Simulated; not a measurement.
# Where Nb_Mg puts its levels in the gap of MgF2 (P4_2/mnm)

Aim: at which Fermi levels does Nb_Mg in MgF2 (P4_2/mnm) change its charge? The model is a cell of 72 host atoms with 1 Mg taken out and 1 Nb put in.

Main program and level: unnamed code; place-levels on PBEsol runs: charge-transition levels and formation energies with image-charge correction and potential alignment at the atomic sites; PAW set soft_1.

## (1) The structure

The cell holds 72 atoms: 23 Mg, 48 F and 1 Nb. Its edges and angles: a = 9.279 Å, b = 9.279 Å, c = 9.191 Å, α = 90.0°, β = 90.0°, γ = 90.0°. It derives from MgF2 (space group P4_2/mnm). Nearest the centre at fractional (0.500, 0.500, 0.667): Nb68 at 0.00 Å, F15 at 1.99 Å, F71 at 1.99 Å, F28 at 2.00 Å, F54 at 2.00 Å, F34 at 2.00 Å, F48 at 2.00 Å, Mg62 at 3.06 Å.

Screening for the image-charge correction: ε∞ = (2.03, 2.03, 2.06), ε0 = (5.73, 5.73, 4.84), from a response run on this crystal (DFPT, PBEsol) at that run's own cell.

The cell's shortest repeat is 9.2 Å.

## (2) Charge states

Levels follow from differences of total energies between charge states, each relaxed by itself.

Random displacements of about 0.05 Å break the site symmetry at the start, so that the relaxation can reach a distorted minimum if there is one. Forces are taken at one point at (¼, ¼, ¼). The cell holds 1 electron more than the neutral one, with a uniform background that keeps it neutral on the whole.

The sampling was tested on the host first: at the k-points planned (1x1x1 shifted 0.25 0.25 0.25) its energy lies 0.000 eV an atom from the dense-mesh value, under the bound of 0.02 eV set for this test; that bounds the host's error, not the defect's.

One state's input; the others differ in charge, spin, start and seed, and in occupations where the table says so.

qm1.relax_smeared/input.yaml

```yaml
crystal:
  lattice:
    - [9.27873723, 0.0, 0.0]
    - [0.0, 9.27873723, 0.0]
    - [0.0, 0.0, 9.19092355]
  atoms:
    - { symbol: Mg, position: [0.25, 0.25, 0.16666667] }
    - { symbol: Mg, position: [0.0, 0.0, 0.0] }
[... 4 atom lines left out ...]
    - { symbol: Mg, position: [0.25, 0.25, 0.5] }
[... 5 atom lines left out ...]
    - { symbol: Mg, position: [0.25, 0.25, 0.83333333] }
[... 1 atom line left out ...]
    - { symbol: F, position: [0.34826869, 0.34826869, 0.66666667] }
[... 9 atom lines left out ...]
    - { symbol: Mg, position: [0.25, 0.75, 0.5] }
[... 2 atom lines left out ...]
    - { symbol: F, position: [0.40173131, 0.59826869, 0.5] }
[... 4 atom lines left out ...]
    - { symbol: F, position: [0.34826869, 0.84826869, 0.66666667] }
    - { symbol: F, position: [0.40173131, 0.59826869, 0.83333333] }
    - { symbol: F, position: [0.15173131, 0.65173131, 0.66666667] }
[... 7 atom lines left out ...]
    - { symbol: Mg, position: [0.75, 0.25, 0.5] }
[... 4 atom lines left out ...]
    - { symbol: F, position: [0.59826869, 0.40173131, 0.5] }
    - { symbol: Mg, position: [0.75, 0.25, 0.83333333] }
[... 1 atom line left out ...]
    - { symbol: F, position: [0.84826869, 0.34826869, 0.66666667] }
[... 1 atom line left out ...]
    - { symbol: F, position: [0.65173131, 0.15173131, 0.66666667] }
    - { symbol: F, position: [0.59826869, 0.40173131, 0.83333333] }
[... 1 atom line left out ...]
    - { symbol: Mg, position: [0.5, 0.5, 0.0] }
[... 4 atom lines left out ...]
    - { symbol: Mg, position: [0.75, 0.75, 0.5] }
    - { symbol: Mg, position: [0.5, 0.5, 0.33333333] }
[... 4 atom lines left out ...]
    - { symbol: Mg, position: [0.75, 0.75, 0.83333333] }
    - { symbol: Nb, position: [0.5, 0.5, 0.66666667] }
[... 2 atom lines left out ...]
    - { symbol: F, position: [0.65173131, 0.65173131, 0.66666667] }
    - { symbol: F, position: [0.59826869, 0.90173131, 0.83333333] }
  host:
    repeats: [2, 2, 3]
    atoms:
      - { symbol: Mg, position: [0.5, 0.5, 0.5] }
      - { symbol: Mg, position: [0.0, 0.0, 0.0] }
      - { symbol: F, position: [0.69653738, 0.69653738, 0.0] }
      - { symbol: F, position: [0.80346262, 0.19653738, 0.5] }
      - { symbol: F, position: [0.30346262, 0.30346262, 0.0] }
      - { symbol: F, position: [0.19653738, 0.80346262, 0.5] }
total_charge: -1
basis:
  ecutwfc: 420
  xc_grid: 2
hamiltonian:
  xc: pbesol
  pseudopotentials: { kind: paw, paw: { folder: soft_1 }, xc_functional: pbe }
kpoints:
  mp_grid: { grid: [1, 1, 1], shift: [0.25, 0.25, 0.25] }
scf:
  occupations: { method: fermi_dirac, width: 0.01 }
  max_iter: 100
output:
  forces: true
  charged_corrections:
    epsilon: [2.03, 2.03, 2.06]
    static_epsilon: [5.73, 5.73, 4.84]
    defect_position: [0.5, 0.5, 0.666667]
relax:
  f_tol: 0.02
  max_steps: 80
  random_displacement: { amplitude: 0.05, seed: 8295 }
checkpoint:
  write: "../qm1.relax_smeared.run"
  compress: false
  write_wavefunctions: true
  write_every: 100000
```

Started as:

```console
$ dft run input.yaml --threads 4 --pin off --max-ram 15073MiB --backend cpu --events-out ev --progress --plain --runs-dir out
```

The relaxed structure is kept and the sampling changed to a 2×2×2 shifted mesh.

The run of this state that the levels use, under PBEsol:

qm1.point/input.yaml

```yaml
crystal:
  checkpoint: "../qm1.relax_smeared.run"
  host: checkpoint
total_charge: -1
basis:
  ecutwfc: 420
  xc_grid: 2
hamiltonian:
  xc: pbesol
  pseudopotentials: { kind: paw, paw: { folder: soft_1 }, xc_functional: pbe }
kpoints:
  mp_grid: { grid: [2, 2, 2], shift: [0.5, 0.5, 0.5] }
scf:
  occupations: { method: fermi_dirac, width: 0.01 }
  max_iter: 100
output:
  forces: true
  eigenvalues: true
  charged_corrections:
    epsilon: [2.03, 2.03, 2.06]
    static_epsilon: [5.73, 5.73, 4.84]
    defect_position: [0.5, 0.5, 0.666667]
  eigenstates: { localisation: true }
  populations: true
  band_densities: [{ bands: [v1, v1] }, { bands: [c1, c1] }]
  write_density: true
  write_potential: true
  volumetric_format: npy
checkpoint:
  read: "../qm1.relax_smeared.run"
  write: "../qm1.point.run"
  compress: false
  write_wavefunctions: false
  write_every: 100000
```

Relaxations under PBEsol at one point at (¼, ¼, ¼); times on 4 threads of Intel Xeon 6975P-C (Granite Rapids), shared host:

```csv
charge,moment (μB),occupations,outcome,steps,largest displacement against the far atoms (Å),time
−1,0,fixed,not converged,-,-,56 s
−1,0,fermi-dirac,converged,9,0.42,2.3 min
−1,4,fixed,converged,5,0.19,82 s
−1,2,fixed,converged,5,0.19,2.3 min
0,1,fixed,converged,8,0.19,3.6 min
0,3,fixed,converged,5,0.18,2.4 min
+1,0,fixed,not converged,-,-,54 s
+1,0,fermi-dirac,converged,5,0.09,79 s
+1,2,fixed,converged,8,0.12,2.5 min
+2,1,fixed,converged,5,0.15,92 s
```

Single points under PBEsol at a 2×2×2 shifted mesh; times on 4 threads of Intel Xeon 6975P-C (Granite Rapids), shared host:

```csv
charge,moment (μB),occupations,outcome,time
−1,0,fermi-dirac,converged,86 s
−1,4,fermi-dirac,converged,2 min
−1,2,fermi-dirac,converged,2.2 min
0,1,fermi-dirac,converged,3.3 min
0,3,fermi-dirac,converged,1.8 min
+1,0,fermi-dirac,converged,71 s
+1,2,fermi-dirac,converged,70 s
+2,1,fermi-dirac,converged,1.7 min
```

Distances (Å) from Nb68 to the nearest atoms after relaxation with PBEsol:

```csv
charge,moment (μB),1.,2.,3.,4.,5.,6.
−1,0,F 2.11,F 2.12,F 2.23,F 2.23,F 2.25,F 2.25
−1,4,F 2.14,F 2.14,F 2.18,F 2.18,F 2.18,F 2.18
−1,2,F 2.14,F 2.14,F 2.18,F 2.18,F 2.18,F 2.18
0,1,F 2.12,F 2.12,F 2.17,F 2.17,F 2.17,F 2.17
0,3,F 2.14,F 2.14,F 2.17,F 2.17,F 2.17,F 2.17
+1,0,F 2.02,F 2.02,F 2.08,F 2.08,F 2.09,F 2.09
+1,2,F 2.04,F 2.04,F 2.05,F 2.05,F 2.11,F 2.11
+2,1,F 1.93,F 1.93,F 2.00,F 2.00,F 2.00,F 2.00
```

## (3) Placing the levels, PBEsol

A charged cell interacts with its images and the background, and its potential has another zero than the host's. place-levels removes the first by a point-charge model, screened by the static dielectric constant since the ions have relaxed around the charge, and the second by comparing potentials at atoms far from the defect.

The host is a run of the defect-free crystal in the same cutoffs, grids and k-points, so that basis and sampling errors cancel in part in the differences. Its band edges come from a run of the primitive cell that searches the zone for them. The host is run in a cell of 18 atoms on a matching mesh. Chemical potentials are energies per atom of Mg (hcp) and Nb (bcc), run with the same functional and cutoff.

levels.point.yaml

```yaml
host:
  run: host.point.run
  levels_from: { run: edges.point.run }
states: [qm1.point.run, qm1_M4.point.run, qm1_M2.point.run, q0_M1.point.run, q0_M3.point.run, qp1.point.run, qp1_M2.point.run, qp2_M1.point.run]
geometry_from:
  qm1.point.run: qm1.relax_smeared.run
  qm1_M4.point.run: qm1_M4.relax.run
  qm1_M2.point.run: qm1_M2.relax.run
  q0_M1.point.run: q0_M1.relax.run
  q0_M3.point.run: q0_M3.relax.run
  qp1.point.run: qp1.relax_smeared.run
  qp1_M2.point.run: qp1_M2.relax.run
  qp2_M1.point.run: qp2_M1.relax.run
  host.point.run: host.relax.run
chemical_potentials:
  Mg:
    energy: -1912.054729
    dataset: "<sha256 of the dataset>"
  Nb:
    energy: -4495.485489
    dataset: "<sha256 of the dataset>"
epsilon: [2.03, 2.03, 2.06]
static_epsilon: [5.73, 5.73, 4.84]
vertical:
  - { from: qm1.point.run, to: qm1.point_neutral.run }
  - { from: qm1_M4.point.run, to: qm1_M4.point_neutral.run }
  - { from: qm1_M2.point.run, to: qm1_M2.point_neutral.run }
  - { from: qp1.point.run, to: qp1.point_neutral.run }
  - { from: qp1_M2.point.run, to: qp1_M2.point_neutral.run }
  - { from: qp2_M1.point.run, to: qp2_M1.point_neutral.run }
```

Started as:

```console
$ dft place-levels levels.point.yaml -- --threads 4 --pin off --max-ram 15073MiB
```

Numbers of over 12 decimals in the logs are rounded to 6 here.

Log:

```text
[... repeated set-up lines and file paths are left out, and long positions are rounded to six places ...]
(+2/+1) 3.037 eV above the valence edge, 3.851 eV under the conduction edge
(+1/0) 5.127 eV above the valence edge, 1.760 eV under the conduction edge
(0/-1) 6.935 eV above the valence edge (+7.698 eV without the band-filling correction), in the conduction band
formation energy of charge +2: -2.318 eV with the Fermi level at the valence edge
formation energy of charge +1: +0.719 eV with the Fermi level at the valence edge
formation energy of charge 0: +5.846 eV with the Fermi level at the valence edge
formation energy of charge -1: +12.781 eV with the Fermi level at the valence edge
vertical -1 to 0: no energy, since no alignment is typed
  the change from vertical[0].from (qm1.point.run) to vertical[0].to (qm1.point_neutral.run): by its spins about the atoms it stands at 0.500 0.500 0.667, with an rms radius of about 1.7 Å (1.0 0.9 1.1 Å across the planes of the cell's vectors); [...]
vertical -1 to 0: no energy, since no alignment is typed
  the change from vertical[1].from (qm1_M4.point.run) to vertical[1].to (qm1_M4.point_neutral.run): by its potential at epsilon [2.03, 2.03, 2.06] it stands at 0.501 0.499 0.666, with an rms radius of about 6.0 Å (3.5 3.5 3.4 Å across the planes of the cell's [...]
vertical -1 to 0: no energy, since no alignment is typed
  the change from vertical[2].from (qm1_M2.point.run) to vertical[2].to (qm1_M2.point_neutral.run): by its potential at epsilon [2.03, 2.03, 2.06] it stands at 0.501 0.500 0.664, with an rms radius of about 6.1 Å (3.6 3.7 3.2 Å across the planes of the cell's [...]
vertical +1 to 0: no energy, since no alignment is typed
[...]
of states[0] (qm1.point.run): its displacements don't fall off away from the defect: farther atoms stand 0.034 Å off the host's places. [...]
  vertical[0].from (qm1.point.run): levels filled in part (TS 0.011 eV): its energy is of no whole electron's
  of vertical[0].from (qm1.point.run): its displacements don't fall off away from the defect: farther atoms stand 0.034 Å off the host's places. [...]
  of vertical[0].to (qm1.point_neutral.run): its displacements don't fall off away from the defect: farther atoms stand 0.034 Å off the host's places. [...]
  of vertical[1].from (qm1_M4.point.run): stability_check_not_made; [...]
  of vertical[1].to (qm1_M4.point_neutral.run): stability_check_not_made
  of vertical[2].from (qm1_M2.point.run): it parts from the run at its places by a charge that spreads by about 3.7 Å along one vector (1.6 Å or more is wide), by its potential at epsilon [2.03, 2.03, 2.06], taken for that of held ions (one typed too small [...]
  vertical[3].from (qp1.point.run): levels filled in part (TS 0.031 eV): its energy is of no whole electron's
  of vertical[3].from (qp1.point.run): its displacements don't fall off away from the defect: farther atoms stand 0.02 Å off the host's places. [...]
  of vertical[3].to (qp1.point_neutral.run): its displacements don't fall off away from the defect: farther atoms stand 0.02 Å off the host's places. [...]
  of vertical[4].from (qp1_M2.point.run): its displacements don't fall off away from the defect: farther atoms stand 0.021 Å off the host's places. [...]
  vertical[4].to (qp1_M2.point_neutral.run): levels filled in part (TS 0.010 eV): its energy is of no whole electron's
  of vertical[4].to (qp1_M2.point_neutral.run): its displacements don't fall off away from the defect: farther atoms stand 0.021 Å off the host's places. [...]
  of vertical[5].from (qp2_M1.point.run): its displacements don't fall off away from the defect: farther atoms stand 0.034 Å off the host's places. [...]
  of vertical[5].to (qp2_M1.point_neutral.run): its displacements don't fall off away from the defect: farther atoms stand 0.034 Å off the host's places. [...]
```

Elapsed: 0.91 s, on 4 threads of Intel Xeon 6975P-C (Granite Rapids), shared host.

Levels between the charges placed, in eV above the valence top:

```csv
,gap (eV),(+2/+1),(+1/0),(0/−1)
PBEsol,6.89,3.04,5.13,6.93
```

Corrections by state:

```csv
charge,moment (μB),image terms and alignment (eV),band filling (eV),ε used,"over the lowest of its charge, as the program ranks them, band filling apart (eV)"
+2,1.0,2.094,-,"principal values (4.84, 5.73, 5.73)",0.000
+1,2.0,0.656,-,"principal values (4.84, 5.73, 5.73)",0.000
0,3.0,0.000,-,-,0.000
−1,4.0,0.027,-0.764,"principal values (4.84, 5.73, 5.73)",0.000
+1,0.0,0.658,-,"principal values (4.84, 5.73, 5.73)",0.787
0,1.0,0.000,-,-,0.594
−1,2.0,0.037,-,"principal values (4.84, 5.73, 5.73)",0.051
−1,0.0,0.092,-,"principal values (4.84, 5.73, 5.73)",0.973
```

The charged structures listed were also run neutral, and place-levels reads from each pair, by the potential or the spins, how wide the charge is by which they differ; that can be the carrier of either run.

```csv
charge,rms radius (Å),spread where it is widest against the cell (Å),wide from (Å),reading
+2,3.3,1.93,1.61,wide
+1,2.6,1.54,1.61,narrow
−1,6.0,3.50,1.61,wide
```

The neutral runs of these pairs need not share the spin of the lowest neutral state, and very wide values only mean spread over the cell.

From the program's caveats on the states, each cut to its opening words:

- charge +2 (1 μB): it parts from the run at its places by a charge that spreads by about 1.9 Å along one vector (1.6 Å or more is wide), by its potential at epsilon [2.03, 2.03, [...]
- charge +2 (1 μB): its alignment with the host at atomic sites is doubtful: the mean over the far sites moves by +0.1339 eV from their farther parts to their nearer, more than [...]
- charge +2 (1 μB), −1: its displacements don't fall off away from the defect: farther atoms stand 0.034 Å off the host's places
- charge +2 (1 μB), +1 (2 μB), 0 (3 μB), −1 (4 μB): flagged: stability check not made
- charge +1 (2 μB): its alignment with the host at atomic sites is doubtful: the mean over the far sites moves by +0.0709 eV from their farther parts to their nearer, more than [...]
- charge +1 (2 μB): its displacements don't fall off away from the defect: farther atoms stand 0.021 Å off the host's places
- charge −1 (4 μB): it parts from the run at its places by a charge that spreads by about 3.5 Å along one vector (1.6 Å or more is wide), by its potential at epsilon [2.03, 2.03, [...]
- charge −1 (4 μB): a band-filling correction moves a carrier to the host's band edge, which changes its energy by -0.764 eV
- charge +1: its alignment with the host at atomic sites is doubtful: the mean over the far sites moves by +0.0739 eV from their farther parts to their nearer, more than [...]
- charge +1: its displacements don't fall off away from the defect: farther atoms stand 0.02 Å off the host's places
- charge −1 (2 μB): it parts from the run at its places by a charge that spreads by about 3.7 Å along one vector (1.6 Å or more is wide), by its potential at epsilon [2.03, 2.03, [...]

The host's formation energy from the elements is -3.531 eV per atom; it sets how far the chemical potentials can move.

Limit set by the element alone; other compounds of these elements are not counted. Chemical potentials from the elements' reference states: F 0.00 eV, Mg -10.59 eV, Nb 0.00 eV. Formation energy by charge state (F-rich; gap 6.89 eV):

```csv
charge,at valence top (eV),at conduction bottom (eV),correction included (eV)
+2,-12.91,0.86,2.09
+1,-9.87,-2.99,0.66
0,-4.75,-4.75,0.00
−1,2.19,-4.70,-0.74
```

```json
{"Fermi level (eV)": "0.00", "lowest formation energy (eV)": "-12.91"}
{"Fermi level (eV)": "0.63", "lowest formation energy (eV)": "-11.66"}
{"Fermi level (eV)": "1.25", "lowest formation energy (eV)": "-10.41"}
{"Fermi level (eV)": "1.88", "lowest formation energy (eV)": "-9.16"}
{"Fermi level (eV)": "2.50", "lowest formation energy (eV)": "-7.91"}
{"Fermi level (eV)": "3.13", "lowest formation energy (eV)": "-6.75"}
{"Fermi level (eV)": "3.76", "lowest formation energy (eV)": "-6.11"}
{"Fermi level (eV)": "4.38", "lowest formation energy (eV)": "-5.49"}
{"Fermi level (eV)": "5.01", "lowest formation energy (eV)": "-4.86"}
{"Fermi level (eV)": "5.64", "lowest formation energy (eV)": "-4.75"}
{"Fermi level (eV)": "6.26", "lowest formation energy (eV)": "-4.75"}
{"Fermi level (eV)": "6.89", "lowest formation energy (eV)": "-4.75"}
```

Limit set by the element alone; other compounds of these elements are not counted. Chemical potentials from the elements' reference states: Mg 0.00 eV, F -5.30 eV, Nb 0.00 eV. Formation energy by charge state (Mg-rich; gap 6.89 eV):

```csv
charge,at valence top (eV),at conduction bottom (eV),correction included (eV)
+2,-2.32,11.46,2.09
+1,0.72,7.61,0.66
0,5.85,5.85,0.00
−1,12.78,5.89,-0.74
```

(Fermi level (eV), lowest formation energy (eV)): (0.00, -2.32), (0.63, -1.07), (1.25, 0.18), (1.88, 1.44), (2.50, 2.69), (3.13, 3.85), (3.76, 4.48), (4.38, 5.10), (5.01, 5.73), (5.64, 5.85), (6.26, 5.85), (6.89, 5.85)

## (4) Outcome

```
gap of the host                                                          : 6.89 eV (PBEsol)
level (plus 2/plus 1)                                                    : 3.04 eV above the valence top
level (plus 1/0)                                                         : 5.13 eV above the valence top
level (0/minus 1)                                                        : 6.93 eV above the valence top, past the conduction bottom (7.70 eV above the valence top without the band-filling term)
lowest of the charges placed, just above the valence top (0.02 eV)       : +2
lowest of the charges placed, just below the conduction bottom (0.02 eV) : 0
lowest formation energy at mid-gap of the charges run, F-rich            : -6.43 eV
lowest formation energy at mid-gap of the charges run, Mg-rich           : 4.16 eV
```

What this shows: Of the charges placed (−1, 0, +1 and +2), the lowest changes at 3.04 eV (+2/+1) and 5.13 eV (+1/0) above the valence top, in a gap of 6.89 eV. Charges above +2 were not placed, so these runs say nothing of levels that involve them. States placed: +2 at 1 μB; +1 at 2 μB and 0 μB; 0 at 3 μB and 1 μB; −1 at 4 μB, 2 μB and 0 μB. Other spin states or structures, where not listed, weren't placed. The program finds carriers beyond a band edge of the host and adds a band-filling term at charge −1 (-0.76 eV); steps to such a charge show no bound level, and a defect level inside a band would be read the same way. Corrections reach 2.1 eV, so the cell is small for these charges and their levels are rough. Nb is taken at its element; compounds, which aren't counted here, bound the chemical potentials and would shift these formation energies. The lowest formation energy (F-rich) is negative across the gap, so the defect would form by itself: these chemical potentials lie beyond what competing compounds allow, or the host is unstable against it. The program doubts the alignment of potentials for at least one state, a sign that the cell is small. What this leaves open: PBEsol makes the gap too small and tends to spread out bound carriers; where a gas molecule sets a chemical potential or the host's formation energy, its binding is uncorrected.

[Logs are printed without paths, hosts, clocks, repeated set-up lines and the standing remarks that a program may print on its own settings, such as how far it seeks lower states.]

[Hosts, paths, dates, database ids (printed as entryN), source tags and the programs' standing remarks are cut or masked in the printed files.]

[Where a table of states has a column of steps, it counts the stored structures, which are thinned; the runs took as many ionic steps or more.]

[A defect's name tells the site on which it was built; relaxed atoms can leave that site.]

[For some hosts the program warned that the k-mesh of the response run may be too coarse for force constants and the static dielectric constant; such warnings are not shown here.]
